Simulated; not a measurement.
# Zn_C in CaZnC2O6 (R-3), charge −2, part 2 of 2

Aim: the structure, spin and electronic states of Zn_C in CaZnC2O6 (R-3) with charge −2. The model is a cell of 80 host atoms with 1 C taken out and 1 Zn put in.

Plane-wave PAW DFT, PBEsol; relaxation and single points of a defect supercell at fixed charge in a uniform background.

So far: Set-up; Relaxation, PBEsol.

## (2) Relaxation, PBEsol (continued)

Level of this step: plane-wave PAW DFT, PBEsol; relaxation of all atoms of a defect supercell at fixed charge in a uniform background.

Relaxation path:

```
step  energy less that of the first step (eV)  largest force component (eV/Å)
   1                                   0.0000                         57.2538
   2                                 -19.8649                         20.4805
   3                                 -27.3202                          6.1392
   4                                 -29.0317                          0.5882
   5                                 -29.2756                          0.3066
   6                                 -29.2930                          0.2588
   7                                 -29.3114                          0.0624
   8                                 -29.3145                          0.0550
   9                                 -29.3153                          0.0617
  10                                 -29.3171                          0.0399
  11                                 -29.3220                          0.0762
  12                                 -29.3314                          0.0723
  13                                 -29.3479                          0.0871
  14                                 -29.3727                          0.1001
  15                                 -29.4021                          0.1078
  16                                 -29.4307                          0.1634
  17                                 -29.4517                          0.3634
  18                                 -29.4738                          0.3046
  19                                 -29.4958                          0.2116
  20                                 -29.5080                          0.0349
  21                                 -29.5090                          0.0138
```

The atoms that moved most (Å, from the sites as typed, ahead of the random displacement, the mean shift of all atoms taken out):

```
atom      dx      dy      dz  length
 O35  -0.610  -0.057  -0.305   0.685
 O57   0.255   0.556  -0.303   0.683
  O6   0.354  -0.499  -0.303   0.683
Zn13  -0.001   0.001   0.541   0.541
Ca41  -0.374   0.135   0.156   0.428
Ca21   0.303   0.257   0.156   0.427
Ca71   0.070  -0.391   0.155   0.427
 O37  -0.081  -0.291   0.258   0.397
```

The largest force component ends at 0.0138 eV/Å, within the tolerance of 0.02 eV/Å. The energy fell by 29.51 eV, counted from the randomly displaced start.

Neighbours of Zn13 at the end:

```
atom  distance (Å)
 O35         1.889
 O57         1.889
  O6         1.889
 O58         2.592
 O39         2.592
 O10         2.597
Zn32         2.969
Zn52         2.970
 Zn2         2.971
Ca21         3.011
Ca71         3.011
Ca41         3.012
```

## (3) Single point

Defect states can disperse in a cell of this size, so the energy is taken again at a 2×2×2 shifted mesh, on the relaxed structure. This run also reports how far each state near the gap is spread.

The sampling is now a 2×2×2 shifted mesh.

qm2.point/input.yaml reads:

```yaml
crystal:
  checkpoint: "../qm2.relax.run"
  host: checkpoint
total_charge: -2
basis:
  ecutwfc: 420
  xc_grid: 2
hamiltonian:
  xc: pbesol
kpoints:
  mp_grid: { grid: [2, 2, 2], shift: [0.5, 0.5, 0.5] }
scf:
  occupations: { method: fermi_dirac, width: 0.01 }
  max_iter: 80
output:
  forces: true
  eigenvalues: true
  charged_corrections:
    epsilon: [3.38, 3.38, 2.61]
    static_epsilon: [10.54, 10.54, 8.61]
    defect_position: [0.378862, 0.378862, 0.878862]
  eigenstates: { localisation: true }
  populations: true
  band_densities: [{ bands: [v1, v1] }, { bands: [c1, c1] }]
  write_density: true
  write_potential: true
  volumetric_format: npy
checkpoint:
  read: "../qm2.relax.run"
  write: "../qm2.point.run"
  compress: false
  write_wavefunctions: false
  write_every: 100000
```

On the command line:

```bash
$ dft run input.yaml --threads 4 --pin off --max-ram 7536MiB --backend cpu --events-out ev --progress --plain --runs-dir out
```

Numbers of over 12 decimals in the logs are rounded to 6 here.

The log of the run:

```text
[...]
crystal.checkpoint: the structure is that of <dir>, a `relax` run, at its step 21: its result, under pbesol at a charge of -2 e; 80 atoms read, 0 with a starting moment; crystal.structure_sha256 for this input is
[...]
Crystal: 80 atoms, lattice volume = 851.613 Å³
Basis set: ecut = 420 eV, 16631 PW (Γ), exchange–correlation on 162×162×162 points (8 copies of the dense FFT grid, shifted against one another)
Bands: 349, of which v1, the nominal top of the filled ones, is band 269 counted from 1 (268 counted from 0)
Symmetry: 1 space group operations
[...]
k-points: 4 of 8 (time reversal used)
[...]
Stability of the state it starts from, as read at its close in the unpolarized treatment: not read negative (Ritz values of 1 − χ₀K, real part plus size of imaginary part, from 1.1 to 1.4, by its mixing steps under no symmetry)
[...]
iter 1 solved again at ethr=4.89e-7 eV; its pass at ethr=3.10e-3 eV (dr2=2.63e-3 eV) is discarded
[...]
SCF iter   7: F=-74511.132246 eV  HF=-74511.132246 eV  |F-HF|=1.54e-8  |Δ(HF+E_count)|=   1.12e-7  Δρ=2.55e-6  dr2=5.11e-8  ethr=1.86e-11  ⟨swp⟩=15.0  Hψ=11583  notcnv=0
SCF 1 converged in 7 iterations: F = -74511.132246 eV  dr2 = 5.11e-8
[...]
SCF converged after 7 iterations
Free energy (F): -74511.132246 eV
[...]
Internal energy: -74511.132246 eV  (E = F + TS)
E sigma→0 (E₀):  -74511.132246 eV
Fermi energy:    8.205632 eV
[...]
--- Forces (eV/Å), atoms counted from 1 ---
  atom   1  Ca    -0.00064940     0.00026180     0.00166165
  atom   2  Zn     0.00356174    -0.00152687    -0.00022471
  [... 3 atoms left out ...]
  atom   6  O     -0.01143348     0.00889200    -0.00835840
  [... 3 atoms left out ...]
  atom  10  O      0.00378391    -0.00472588     0.00059886
  [... 2 atoms left out ...]
  atom  13  Zn     0.00054614    -0.00201156     0.03644530
  [... 7 atoms left out ...]
  atom  21  Ca     0.01288124     0.00442116     0.00085625
  [... 13 atoms left out ...]
  atom  35  O      0.01301340     0.00589803    -0.00921703
  [... 3 atoms left out ...]
  atom  39  O     -0.00644573    -0.00050890     0.00140512
  [... 1 atom left out ...]
  atom  41  Ca    -0.01090893     0.00834030     0.00094452
  [... 15 atoms left out ...]
  atom  57  O     -0.00128598    -0.01481968    -0.00932295
  atom  58  O      0.00266429     0.00543934     0.00095941
  [... 12 atoms left out ...]
  atom  71  Ca    -0.00167848    -0.01343630     0.00086772
  [... 9 atoms left out ...]
  max |Σ_I F_I| component: 9.81e-5 eV/Å
[...]
F Makov-Payne    = n/a  (the rows are of the electrons' constant alone; dft place-levels tells what screens the charge)
[...]
--- Band table (eV) ---
[...]
[... further k-points left out ...]
--- Löwdin populations: 80 sites ---
  site symbol       q [e]
     0     Ca      8.3041
     1     Zn     10.5353
  [... 3 atoms left out ...]
     5      O      7.2758
  [... 3 atoms left out ...]
     9      O      6.6497
  [... 2 atoms left out ...]
    12     Zn     10.5987
  [... 7 atoms left out ...]
    20     Ca      8.3104
  [... 13 atoms left out ...]
    34      O      7.2758
  [... 3 atoms left out ...]
    38      O      6.6499
  [... 1 atom left out ...]
    40     Ca      8.3104
  [... 15 atoms left out ...]
    56      O      7.2757
    57      O      6.6500
  [... 12 atoms left out ...]
    70     Ca      8.3104
  [... 9 atoms left out ...]
  spilling = 0.010969 (of n_electrons = 538.000000)
--- Band densities, each state counted as filled ---
  window                                       electrons  max residual (eV)  cut levels
  bands: [v1, v1]                               2.000000             2.9e-9           0
  bands: [c1, c1]                               2.000000             1.3e-4           0
```

The job ended after 49 s (4 threads of INTEL XEON PLATINUM 8581C at 2.30GHz (Emerald Rapids), shared host; peak memory 5.1 GiB; 3.1 min of CPU time).

Reading the cycles: dr2 is the Hartree energy of the density residual (eV), the measure of convergence; HF is the Harris–Foulkes estimate of the energy, which meets the free energy F at convergence.

Under PBEsol at a 2×2×2 shifted mesh the largest force component on this structure is 0.04 eV/Å.

States next to the filling edge at the first k-point, on the run's own zero (eigenstates.tsv). The participation number counts the atoms that a state is spread over, of 80; bands count from 0.

```
spin  band  energy (eV)  occupation  participation  largest share on  share
both   263        5.806        2.00           13.5                O6   0.15
both   264        6.024        2.00            8.9               O35   0.19
both   265        6.060        2.00           11.8               O57   0.17
both   266        6.061        2.00           11.9                O6   0.16
both   267        6.680        2.00            5.6               O35   0.30
both   268        6.682        2.00            5.6                O6   0.30
both   269        9.657        0.00           48.6              Zn62   0.05
both   270        9.931        0.00           53.1              Zn62   0.04
both   271       10.495        0.00           42.7               C63   0.07
both   272       10.628        0.00           17.0               C14   0.18
both   273       10.656        0.00           18.7                C3   0.15
```

Under PBEsol at the first k-point of a 2×2×2 shifted mesh, the highest filled state is spread over 6 of 80 atoms, and the lowest empty one, 2.98 eV above it, is spread over 49 of 80 atoms.

Valence electrons by atom (Löwdin), nearest atoms first, with the excess over far atoms of the same element, which can also hold differences between inequivalent host sites (the log counts sites from 0):

```
atom  distance from the centre (Å)  electrons  excess
Zn13                          0.54     10.599   0.083
  O6                          1.70      7.276   0.621
 O35                          1.71      7.276   0.621
 O57                          1.72      7.276   0.621
Ca21                          2.71      8.310   0.006
Ca41                          2.72      8.310   0.006
Ca71                          2.72      8.310   0.006
 O39                          3.00      6.650  -0.005
```

Smooth density of the highest filled band in the ac plane at fractional y = 0.379, through the centre, with atoms of C and Zn and O within 0.45 Å of it.

Ten steps, logarithmic in the rise over the least value, from '0' (0.00 Å⁻³) to '9' (0.51 Å⁻³), each cell a mean:
```
0000001344334310000000000000000000
0000000022237972000000000000000000
0000000000004997200000000000000000
0000000000000266420000000000000000
0000000000000001221000000000000000
0000000000000001221000000000000000
0000000000000000121100000000000000
0000000000000000001100000000000000
0000000000000000000000000000000000
0000000000000000000000001000000000
0000000000000000000000013530000000
0000000000000000000000002563000000
0000000000000000000000000133100000
0000000000000000000000000000000000
0000000000000000000000000000000000
0000000000000000000000000000000000
0000000000000000000000000000000000
0000000000000000000000000000000000
0000000000000000000000000000000000
0001000000000000000000000000000000
0011210000000000000000000000000000
0012232100000000000000000000000000
0001233432100000000000000000000000
0000013554210000000000000000000000
```
Columns run along a (12.0 Å), rows up along c (12.0 Å). Atoms in or near the plane, at fractional coordinates: C at (0.38, 0.37), Zn at (0.40, 0.90), O at (0.25, 0.51), C at (0.88, 0.37), O at (0.75, 0.02), C at (0.88, 0.88), O at (0.75, 0.50).

Smooth density of the lowest empty band in the ac plane at fractional y = 0.379, through the centre, with atoms of C and Zn and O within 0.45 Å of it.

Ten even steps from '0' (0.000 Å⁻³) to '9' (0.059 Å⁻³), each cell a mean:
```
0000000000001121000000000000000000
0000000000000001110000000001143100
0000000000000000111000000013689510
0000000000000000111100000001485210
0000000000000000000110000000012000
0000000000000000000000000000000000
0000000000000000000000000000000000
0000000000000000000000000000000000
0000000000000000000000000000000000
0000000000000000000000000000000000
0000000110000000000000000000000000
0000000221000000000000000000000000
0000000010000000000000000000000000
0000000000003310000000000000000000
0000000000257841000000000000010000
0000000000149721000000000000011000
0000100000012310000000000000000000
0000110000000000000000000000000000
0000000000000000000000000000000000
0000000000000000000000000000000000
0000000000000000000000000000000000
0000000000000000000000000000000000
0000000000011000000000000100000000
0000000000011110000000001110000000
```
Columns run along a (12.0 Å), rows up along c (12.0 Å). Atoms in or near the plane, at fractional coordinates: C at (0.38, 0.37), Zn at (0.40, 0.90), O at (0.25, 0.51), C at (0.88, 0.37), O at (0.75, 0.02), C at (0.88, 0.88), O at (0.75, 0.50).

Valence density in the ac plane at fractional y = 0.379, through the centre, with atoms of C and Zn and O within 0.45 Å of it. It is the smooth field of the valence electrons, not physical close to the nuclei.

Values in e/Å³, 13 rows by 16 columns, each cell a mean:
```
 0  0  0  0  0  2  6  0  0  0  0  1  2  1  0  0
 0  0  0  0  0  1 12  4  0  0  0  0  0  1  1  0
 0  0  1  0  0  0  0  1  0  0  0  0  0  0  1  1
 0  0  0  0  0  0  0  0  0  0  0  0  0  0  0  0
 0  0  0  0  0  0  0  0  0  0  0  0  0  0  0  0
 0  0  1  2  1  0  0  0  1  0  0  2  1  0  0  0
 0  0  0  3  4  1  0  0  0  0  0  1  4  1  0  0
 0  0  0  0  1  2  1  0  0  0  0  0  1  2  1  0
 0  0  1  0  0  0  1  1  0  0  0  0  0  0  1  1
 0  0  1  1  0  0  0  0  0  0  0  0  0  0  0  0
 0  0  0  0  0  0  0  0  0  0  0  0  0  0  0  0
 0  0  0  0  0  0  0  0  0  0  0  1  0  0  0  0
 0  1  0  1  0  0  0  0  0  0  0  4  3  0  0  0
```
Columns run along a (12.0 Å), rows up along c (12.0 Å). Atoms in or near the plane, at fractional coordinates: C at (0.38, 0.37), Zn at (0.40, 0.90), O at (0.25, 0.51), C at (0.88, 0.37), O at (0.75, 0.02), C at (0.88, 0.88), O at (0.75, 0.50).

From the caveats of place-levels on the PBEsol run of this state at a 2×2×2 shifted mesh, each cut to its opening words:

- charge −2: it parts from the run at its places by a charge that spreads by about 2.4 Å along one vector (1.4 Å or more is wide), by its potential at epsilon [3.38, 3.38, [...]
- charge −2: its alignment with the host at atomic sites is doubtful: the mean over the far sites moves by +0.0592 eV from their farther parts to their nearer, more than [...]
- charge −2: the far atoms show a dipole or second moment of the defect's charge, for which the correction takes or leaves out 0.31 eV: further moments aren't read, and the [...]
- charge −2: its displacements don't fall off away from the defect: farther atoms stand 0.086 Å off the host's places

## (4) Outcome

| Property | Result |
| --- | --- |
| charge | −2 |
| total moment | none, the run has no spin polarisation |
| energy gained in the first finished relaxation of this state as set up | 29.51 eV, from the randomly displaced start |
| largest displacement from the ideal sites | 0.68 Å |
| neighbours of Zn13 | O 1.89, O 1.89, O 1.89, O 2.59, O 2.59, O 2.60 Å |
| move of Zn13 off its site | 0.54 Å |
| highest filled state at the first k-point | spread over 6 of 80 atoms |
| lowest empty state at the first k-point | 2.98 eV above it, spread over 49 of 80 atoms |

What this shows: At charge −2 the cell relaxes by 29.51 eV from its start (a figure that depends in part on that start) in its first finished relaxation; after the last one (PBEsol) atoms stand up to 0.68 Å from the ideal sites; at the first k-point the highest filled state is spread over 6 of 80 atoms and the lowest empty one lies 2.98 eV above it. place-levels (PBEsol) holds charge −2 at 0 μB, and puts (−1/−2) at 1.14 eV above the valence top, with a gap of 4.05 eV. The energy fell by 29.509 eV from the randomly displaced start; against the sites as typed, O35 ends farthest off, by 0.68 Å, once the mean shift is taken out. Against a neutral run at the same places, place-levels reads the difference in charge as wide (2.42 Å where it is widest against the cell, wide from 1.40 Å); the carrier so read can be that of either run. What this leaves open: PBEsol makes the gap too small and tends to spread out bound carriers.

[Logs are printed without paths, hosts, clocks, repeated set-up lines and the standing remarks that a program may print on its own settings, such as how far it seeks lower states.]

[Hosts, paths, dates, database ids (printed as entryN), source tags and the programs' standing remarks are cut or masked in the printed files.]

[A defect's name tells the site on which it was built; relaxed atoms can leave that site.]

[For some hosts the program warned that the k-mesh of the response run may be too coarse for force constants and the static dielectric constant; such warnings are not shown here.]
